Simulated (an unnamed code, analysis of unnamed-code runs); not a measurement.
# Ba2ZnF6 (I4/mmm), nudged elastic band: V_F hop (2.8 Å) (q = 0), part 5 of 5

Aim: the barrier of one jump in Ba2ZnF6 (I4/mmm) at charge 0: V_F hop (2.8 Å). The model is a cell of 36 host atoms with 1 F taken out; F is the atom that moves.

unnamed code; plane-wave PAW DFT, LDA; nudged elastic band between two relaxed defect structures.

So far, barrier forward (eV): step 4 (nudged elastic band, charge 0) 0.674; step 6 (saddle search from image 4) 0.674.

**7. Band with another choice: no climbing image**

Without a climbing image no image has to sit on the top of the path, so the highest one tends to lie under it.

This step: plane-wave PAW DFT, LDA; nudged elastic band between two relaxed defect structures.

The input, q0_M1.try0/input.yaml:

```yaml
crystal:
  lattice:
    - [0.0, -8.07388578, 0.0]
    - [8.07388578, 0.0, 0.0]
    - [-2.01847145, 2.01847145, 7.75712518]
  atoms:
    - { symbol: Ba, position: [0.42137825, 0.41899123, 0.69899625] }
    - { symbol: Ba, position: [0.07221419, 0.0722695, 0.2939609] }
    - { symbol: Zn, position: [0.25213709, 0.25159058, 0.00314996] }
    - { symbol: F, position: [0.3159054, 0.31515627, 0.24792953] }
    - { symbol: F, position: [0.18862198, 0.1883841, 0.75582695] }
    - { symbol: F, position: [0.19750466, 0.00231942, 0.00172314] }
    - { symbol: F, position: [0.12331268, 0.37168511, 0.49675474] }
    - { symbol: F, position: [0.37395116, 0.12378586, 0.49555608] }
    - { symbol: F, position: [0.00252525, 0.30391069, 0.00278688] }
    - { symbol: Ba, position: [0.41961267, 0.92978082, 0.70055061] }
    - { symbol: Ba, position: [0.07499805, 0.5767618, 0.3031027] }
    - { symbol: Zn, position: [0.2513798, 0.74948532, -3.322e-05] }
    - { symbol: F, position: [0.31473094, 0.80808287, 0.24647797] }
    - { symbol: F, position: [0.18800752, 0.68965967, 0.75364041] }
    - { symbol: F, position: [0.30432221, 0.49779809, -0.00310248] }
    - { symbol: F, position: [0.12336923, 0.87650169, 0.49662199] }
    - { symbol: F, position: [0.38045112, 0.62653592, 0.50883947] }
    - { symbol: F, position: [0.00583119, 0.69480343, 0.0003706] }
    - { symbol: Ba, position: [0.93126176, 0.42132172, 0.7018954] }
    - { symbol: Ba, position: [0.57746033, 0.073846, 0.30174134] }
    - { symbol: Zn, position: [0.74941286, 0.25077843, -0.0001176] }
    - { symbol: F, position: [0.80843757, 0.3150041, 0.24629511] }
    - { symbol: F, position: [0.69018739, 0.18757111, 0.75351548] }
    - { symbol: F, position: [0.80602116, 0.00503075, -0.00105472] }
    - { symbol: F, position: [0.62994076, 0.38174617, 0.50862856] }
    - { symbol: F, position: [0.87525422, 0.1229526, 0.49743901] }
    - { symbol: F, position: [0.49895104, 0.19476884, -0.00051478] }
    - { symbol: Ba, position: [0.9304401, 0.93124522, 0.70345121] }
    - { symbol: Ba, position: [0.57675964, 0.57655356, 0.30033549] }
    - { symbol: Zn, position: [0.74410788, 0.74417426, -0.0216578] }
    - { symbol: F, position: [0.80486998, 0.80467238, 0.2306776] }
    - { symbol: F, position: [0.69095392, 0.49409611, -0.00562891] }
    - { symbol: F, position: [0.62785782, 0.87256647, 0.50921422] }
    - { symbol: F, position: [0.87433057, 0.62981405, 0.50916781] }
    - { symbol: F, position: [0.49469465, 0.80840265, -0.00287113] }
basis:
  ecutwfc: 420
  xc_grid: 2
hamiltonian:
  xc: lda
kpoints:
  mp_grid: { grid: [1, 1, 1] }
magnetization:
  spin_polarized: true
  initial_magnetization: 1
  spin_locking: { lock_magnetization: hard }
scf:
  occupations: { method: fixed }
  max_iter: 60
output:
  forces: true
neb:
  images: 5
  f_tol: 0.05
  climbing: false
  initial_path: idpp
  max_iterations: 30
  order_check: false
  final_atoms:
    - { symbol: Ba, position: [0.42441886, 0.42372138, 0.70924089] }
    - { symbol: Ba, position: [0.07439176, 0.07604087, 0.29858123] }
[... 1 atom line left out ...]
    - { symbol: F, position: [0.35488868, 0.31058423, 0.2532432] }
[... 12 atom lines left out ...]
    - { symbol: F, position: [0.37933209, 0.61652094, 0.50123274] }
    - { symbol: F, position: [0.00158886, 0.69669679, -0.00094087] }
    - { symbol: Ba, position: [0.93850207, 0.42604891, 0.70642547] }
[... 3 atom lines left out ...]
    - { symbol: F, position: [0.69879484, 0.22404508, 0.75008468] }
[... 1 atom line left out ...]
    - { symbol: F, position: [0.68812344, 0.64971015, 0.745027] }
[... 3 atom lines left out ...]
    - { symbol: Ba, position: [0.5753742, 0.57996017, 0.2974202] }
    - { symbol: Zn, position: [0.75044806, 0.74683918, -0.00520883] }
[... 1 atom line left out ...]
    - { symbol: F, position: [0.70249342, 0.50425261, 0.01792544] }
    - { symbol: F, position: [0.62827268, 0.8760886, 0.50597463] }
    - { symbol: F, position: [0.87348297, 0.6205049, 0.49910993] }
    - { symbol: F, position: [0.49992379, 0.80116502, -0.0065002] }
```

On the command line:

```
> dft run input.yaml --threads 4 --pin off --max-ram 7536MiB --backend cpu --events-out ev --progress --plain --runs-dir out
```

Numbers of over 12 decimals in the logs are rounded to 6 here.

What it wrote:

```text
[...]
parallel-image band execution: 4 concurrent image workers
NEB image 0
Crystal: 35 atoms, lattice volume = 505.669 Å³
Basis set: ecut = 420 eV, 9911 PW (Γ), exchange–correlation on 108×108×120 points (8 copies of the dense FFT grid, shifted against one another)
Bands: 180, of which v1, the nominal top of the filled ones, is band 145 counted from 1 (144 counted from 0)
Symmetry: 1 space group operations
k-points: 1
[...]
Starting moments: Σ|m| = 1 μB on 35 of 35 sites
[...]
SCF iter   1: F=—  HF=-77574.006156 eV  |F-HF|=—  |Δ(HF+E_count)|=         —  Δρ=9.18e-2 (↑9.16e-2 ↓9.18e-2)  dr2=1.47e2  dr2_m=7.85e-2  M=1.000 μB ∫|m|=1.038 μB  β_m=0.30  ethr=3.10e-3  ⟨swp⟩=5.0  Hψ=1366  notcnv=0  defer=66
[...]
SCF iter  13: F=-77531.505925 eV  HF=-77531.505925 eV  |F-HF|=2.81e-8  |Δ(HF+E_count)|=   1.69e-7  Δρ=1.72e-6 (↑1.65e-6 ↓1.72e-6)  dr2=4.91e-8  dr2_m=1.66e-10  M=1.000 μB ∫|m|=1.036 μB  ethr=3.46e-11  ⟨swp⟩=2.5  Hψ=1237  notcnv=0
SCF 1 converged in 13 iterations: F = -77531.505925 eV  dr2 = 4.91e-8
[...]
NEB image 6
[...]
SCF 2 converged in 12 iterations: F = -77531.123033 eV  dr2 = 6.54e-8
[...]
NEB end point (image 0): max|allowed force component| = 1.725e-2 eV/Å (the criterion of neb.relax_end_points is 1.000e-2)
NEB end point (image 6): max|allowed force component| = 9.563e-3 eV/Å (the criterion of neb.relax_end_points is 1.000e-2)
NEB image 1
[...]
5    2.3587      0.520412                          2.155e-2    +1.0000      1.0401
      6    2.8304      0.382892                                 —    +1.0000      1.0381
  highest-image geometry (image 4):
  cell:  # Å, volume = 505.6686 Å³
    - [0.0, -8.07388578, 0.0]
    - [8.07388578, 0.0, 0.0]
    - [-2.01847145, 2.01847145, 7.75712518]
  atoms:
    - { symbol: Ba, position: [0.418440, 0.421086, 0.708482] }
    - { symbol: Ba, position: [0.070947, 0.075118, 0.294135] }
    - { symbol: Zn, position: [0.257179, 0.249347, 0.008118] }
    - { symbol: F, position: [0.355454, 0.310239, 0.254264] }
    - { symbol: F, position: [0.182162, 0.184207, 0.757616] }
    - { symbol: F, position: [0.201340, 0.002906, 0.008398] }
    - { symbol: F, position: [0.124749, 0.369927, 0.488914] }
    - { symbol: F, position: [0.382408, 0.129925, 0.496552] }
    - { symbol: F, position: [0.011508, 0.299360, 0.027655] }
    - { symbol: Ba, position: [0.418254, 0.925612, 0.694729] }
    - { symbol: Ba, position: [0.073705, 0.580938, 0.297629] }
    - { symbol: Zn, position: [0.250726, 0.749694, 0.000720] }
    - { symbol: F, position: [0.318285, 0.810054, 0.249424] }
    - { symbol: F, position: [0.187639, 0.690933, 0.752268] }
[...]
- { symbol: Ba, position: [0.943852, 0.423112, 0.707094] }
    - { symbol: Ba, position: [0.574798, 0.057441, 0.287380] }
    - { symbol: Zn, position: [0.748967, 0.253716, 0.002476] }
[...]
- { symbol: Ba, position: [0.930382, 0.929504, 0.700715] }
    - { symbol: Ba, position: [0.580458, 0.579275, 0.314025] }
    - { symbol: Zn, position: [0.745322, 0.742944, -0.018679] }
[...]
- { symbol: F, position: [0.700038, 0.500479, 0.014916] }
    - { symbol: F, position: [0.629371, 0.875994, 0.511512] }
    - { symbol: F, position: [0.884715, 0.627853, 0.499794] }
    - { symbol: F, position: [0.492635, 0.800134, -0.011231] }
[key lines of the parts left out:]
SCF converged after 7 iterations
Magnetization: 1.0000 μB (145.0000 up, 144.0000 down)
Free energy (F): -77530.830627 eV
Fermi energy:    9.929942 (↑ 9.929942, ↓ 5.811753) eV
```

The job ended after 3.9 min (4 threads of Arm Neoverse V1, shared host; peak memory 2.4 GiB).

The run converged with other settings, drawn as a test and not checked for convergence; the results below rest on the first set.

What was changed: no climbing image.

Its highest image lies 0.68 eV above the start; the sound band gave 0.67 eV.

Here the change did no harm: 0.675 eV against the band's 0.674 eV.

**8. Results**

- barrier forward: 0.67 eV
- barrier backward: 0.29 eV
- end less start: 0.38 eV
- hop length: 2.49 Å
- band iterations, as the log counts them: 7
- saddle search from image 4: 0.67 eV

The top of the band lies 0.67 eV above the start and 0.29 eV above the end. The ends differ by 0.38 eV, so they aren't like places or like states; the smaller barrier is only the way out of the higher one. With an assumed prefactor of 1e13 per second it gives one hop a second along this one path at about 260 K; whether such hops link up through the crystal wasn't checked. Limits: sampling at the zone centre alone can move energies of charged and open-shell states by tenths of an eV or more in cells of this size; periodic copies of the defect are only 8.1 Å apart; LDA makes the gap too small and tends to spread out bound carriers; spin–orbit coupling, which can matter with heavy atoms, is left out.

[Logs are printed without paths, hosts, clocks, repeated set-up lines and the standing remarks that a program may print on its own settings, such as how far it seeks lower states.]

[Hosts, paths, dates, database ids (printed as entryN), source tags and the programs' standing remarks are cut or masked in the printed files.]
